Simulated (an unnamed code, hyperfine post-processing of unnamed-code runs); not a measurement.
# Hyperfine shifts in LiFeSiO4 from spin-polarised DFT, part 2 of 2

How far does Fe shift the 7Li, 29Si and 17O resonances of LiFeSiO4 at 298 K?

DFT, PBEsol+U, plane-wave PAW, default files, collinear spin, scalar-relativistic.

So far. Step 2 (Saturated spin state): Spin density in the ac plane at fractional y = 0.349, with atoms of Fe and Si and O within 0.2 Å of it.

In doubt: where a d or f shell is part filled, a hybrid can land on a higher state (unnamed code), so the values of those runs are not to be relied on.

### 3. One ion reversed at a time

Above the ordering point the moments are not free: their couplings set the Weiss constant, which scales every shift. Reversing one ion measures these couplings, and shows at once how much of each shift that ion sends.

The input, input.yaml:

```yaml
crystal:
  lattice:
    - [5.2322958891, 0.0, 0.0]
    - [-2.6161479445, 4.5313011601, 0.0]
    - [0.0, 0.0, 9.33915]
  atoms:
    - { symbol: Fe, position: [0.3333333333, 0.6666666667, 0.1308990434], spin: -3.7 }
    - { symbol: Fe, position: [0.6666666667, 0.3333333333, 0.6308990434], spin: 3.7 }
    - { symbol: Si, position: [0.3333333333, 0.6666666667, 0.7619420753] }
    - { symbol: Si, position: [0.6666666667, 0.3333333333, 0.2619420753] }
    - { symbol: O, position: [0.6220720109, 0.6505191322, 0.7021621606] }
    - { symbol: O, position: [0.0284471212, 0.3779279891, 0.7021621606] }
    - { symbol: O, position: [0.3333333333, 0.6666666667, 0.9351919969] }
    - { symbol: O, position: [0.6505191322, 0.0284471212, 0.2021621606] }
    - { symbol: O, position: [0.3494808678, 0.9715528788, 0.7021621606] }
    - { symbol: O, position: [0.6666666667, 0.3333333333, 0.4351919969] }
    - { symbol: O, position: [0.9715528788, 0.6220720109, 0.2021621606] }
    - { symbol: O, position: [0.3779279891, 0.3494808678, 0.2021621606] }
    - { symbol: Li, position: [0.0, 0.0, 0.2157684026] }
    - { symbol: Li, position: [0.0, 0.0, 0.7157684026] }
magnetization:
  spin_polarized: true
kpoints:
  mp_grid: { grid: [5, 5, 3] }
scf:
  lower_state_search: "off"
  occupations: { method: fermi_dirac, width: 0.02 }
hamiltonian:
  xc: pbesol
  hubbard: [{ species: Fe, l: d, u_eff: 4 }]
output:
  efg:
    contact_densities: true
    quadrupole_moments_barn: { O: -0.02558, Li: -0.0401 }
  forces: false
```

On the command line:

```console
$ dft run input.yaml --threads 4 --pin off --max-ram 8192MiB --backend cpu --events-out ev --progress --plain --runs-dir out
```

What it wrote:

```text
[a pick of lines, long numbers rounded; other set-up, energy and force rows are left out]
[...]
atom   1  Fe V_zz =    -4.668702   η = 0.0000   by run symmetry: allowed
[...]
atom   2  Fe V_zz =    -4.668669   η = 0.0000   by run symmetry: allowed
[...]
atom   3  Si V_zz =    -0.779219   η = 0.0000   by run symmetry: allowed
[...]
atom   4  Si V_zz =    -0.779226   η = 0.0000   by run symmetry: allowed
[...]
atom   5  O  V_zz =    +6.327948   η = 0.6555   by run symmetry: allowed   C_q = -3.9140 MHz
[...]
atom   6  O  V_zz =    +6.327948   η = 0.6555   by run symmetry: allowed   C_q = -3.9140 MHz
[...]
atom   7  O  V_zz =    +7.272784   η = 0.0000   by run symmetry: allowed   C_q = -4.4984 MHz
[...]
atom   8  O  V_zz =    +6.327929   η = 0.6555   by run symmetry: allowed   C_q = -3.9140 MHz
[...]
atom   9  O  V_zz =    +6.327948   η = 0.6555   by run symmetry: allowed   C_q = -3.9140 MHz
[...]
atom  10  O  V_zz =    +7.272782   η = 0.0000   by run symmetry: allowed   C_q = -4.4984 MHz
[...]
atom  11  O  V_zz =    +6.327929   η = 0.6555   by run symmetry: allowed   C_q = -3.9140 MHz
[...]
atom  12  O  V_zz =    +6.327929   η = 0.6555   by run symmetry: allowed   C_q = -3.9140 MHz
[...]
atom  13  Li V_zz =    +0.336036   η = 0.0000   by run symmetry: allowed   C_q = -0.3258 MHz
[...]
atom  14  Li V_zz =    +0.336037   η = 0.0000   by run symmetry: allowed   C_q = -0.3258 MHz
[...]
Occupation matrices written to <dir>
```

Run time: 10 s. Hardware: 4 threads of Intel Xeon Platinum 8375C at 2.90GHz (Ice Lake), shared host; peak memory 1.1 GiB.

The parallel state has -15038.9698 eV at zero smearing. Each flip reverses one ion with all its periodic images. It gives an energy and, by half the change of the contact field, the share of that set of ions in each shift at 298 K (ppm; atoms of one site can get unlike shares):

```
atom reversed  energy (eV)  change (meV)          Li             Si          O(1)          O(2)
          Fe1  -15039.0000         -30.2  -0.4 / 875  10800 / 15600  1080 / 24400  2110 / 32700
```

In mean-field theory Θ = ΔE (S + 1) / (6 S k_B): Θ = -82 K. Couplings between an ion and its own images are missing, and in this cell images lie no farther than 1.2 times the shortest distance between magnetic ions, so couplings that may matter are lost and this Θ is not relied on. Θ = 0 is used for the shifts.

### 4. Other levels of theory

Spin transfer to the ligands hangs on how far the functional delocalises the open shell, so other levels show how much the fields depend on it.

Contact fields (T) with all moments parallel; times on 4 threads of Intel Xeon Platinum 8375C at 2.90GHz (Ice Lake), shared host. HSE06 ran on a 4×4×2 mesh, against 5×5×3 for the first row. Each level takes the cutoff that its files ask for.

| level | moment (μB) | time | Li | Si | O(1) | O(2) |
| --- | --- | --- | --- | --- | --- | --- |
| PBEsol +U Fe 4 eV | 10.00 | 10 s | 0.166 | 5.03 | 4.84 | 6.62 |
| PBEsol | 10.00 | 8.3 s | 0.204 | 5.83 | 5.66 | 7.67 |
| r2SCAN +U Fe 1 eV | 10.00 | 19 s | 0.136 | 5.07 | 6.72 | 9.06 |
| HSE06 (in doubt) | 10.00 | 58 s | 0.108 | 4.45 | 6.07 | 8.36 |

### 5. From fields to shifts

The shift is δ = B · g μB (S + 1) / (3 k_B (T − Θ)) with g = 2; at 298 K and Θ = 0 K one tesla gives 5260 ppm. The anisotropy is a sum over point dipoles on the Fe ions, scaled alike; on atoms bound to Fe, spin in their own p shell adds an anisotropy that this leaves out.

| site | nucleus | δ_iso (ppm) | with the calculated Θ | reduced anisotropy (ppm) | asymmetry |
| --- | --- | --- | --- | --- | --- |
| Li | 7Li | 875 | 686 | -1470 | 0.00 |
| Si | 29Si | 26400 | 20700 | -61 | 0.00 |
| O(1) | 17O | 25500 | 20000 | 7120 | 0.03 |
| O(2) | 17O | 34800 | 27300 | 8020 | 0.00 |

The reduced anisotropy is δ_zz − δ_iso, with zz the principal value farthest from δ_iso. The Weiss constant adds its own doubt: exchange couplings from semilocal functionals with a U can miss even their sign, and a Θ lower by 100 K would lower every shift by 25 %.

7Li MAS at 7.05 T (116.7 MHz), 30 kHz, 298 K; contact and dipolar shift alone, no orbital or quadrupolar part; lines under 1.5 % of the strongest are left out. NMR lines, with heights relative to the strongest:

```
position (ppm)      label  intensity
        -925.1      Li -7        1.6
        -668.0      Li -6        5.6
        -410.8      Li -5         14
        -153.7      Li -4         30
         103.5      Li -3         29
         360.6      Li -2         42
         617.8      Li -1         14
         874.9  Li centre         40
        1132.0      Li +1         69
        1389.2      Li +2        100
        1646.3      Li +3         39
        1903.5      Li +4        6.9
        2160.6      Li +5        1.5
```

### 6. Summary of results

```json
{
 "spin of Fe": "2.50",
 "Weiss constant, mean field (rough, not used)": "-82 K",
 "7Li contact shift at 298 K, Θ = 0 K": "875 ppm",
 "29Si contact shift at 298 K, Θ = 0 K": "26400 ppm",
 "17O contact shift at 298 K, Θ = 0 K": "25500, 34800 ppm"
}
```

At 298 K the Fe moments shift 7Li on Li by 875 ppm, 29Si on Si by 26400 ppm, 17O on O(1) by 25500 ppm and 17O on O(2) by 34800 ppm, scaled with a pure Curie law. No measured Weiss constant is at hand, and the one from single flips is too rough to scale with, so the shifts are given for a pure Curie law; each 30 K of Θ would move them by about 10 %. The calculated Θ of -82 K would multiply them by 0.78. Over the levels shown that keep the moment and carry no mark, the field at Li runs from 0.136 T (r2SCAN +U Fe 1 eV) to 0.204 T (PBEsol). 2 further runs of this session (trial settings, or flips that did not finish) are not shown. All this holds only well above the ordering temperature and the strongest exchange, neither of which is computed. The orbital (chemical) shift and the pseudocontact shift from g anisotropy are not included. For anions bound to the magnetic ion the point-dipole anisotropy lacks the spin in their own p orbitals, and their lines are broad and relax fast. On O(1) and O(2) total and valence fields differ by over a quarter of the total (by up to 0.37 times the total); that core part hangs on the functional and on the program's treatment of the cores, and where it exceeds the total neither size nor sign of the shift is settled. The dipole sum is for a spherical crystallite; bulk susceptibility, which broadens real lines, and quadrupolar couplings are left out.

[Logs are printed without paths, hosts, clocks, repeated set-up lines and the standing remarks that a program may print on its own settings, such as how far it seeks lower states.]

[Hosts, paths, dates, database ids (printed as entryN), source tags and the programs' standing remarks are cut or masked in the printed files.]
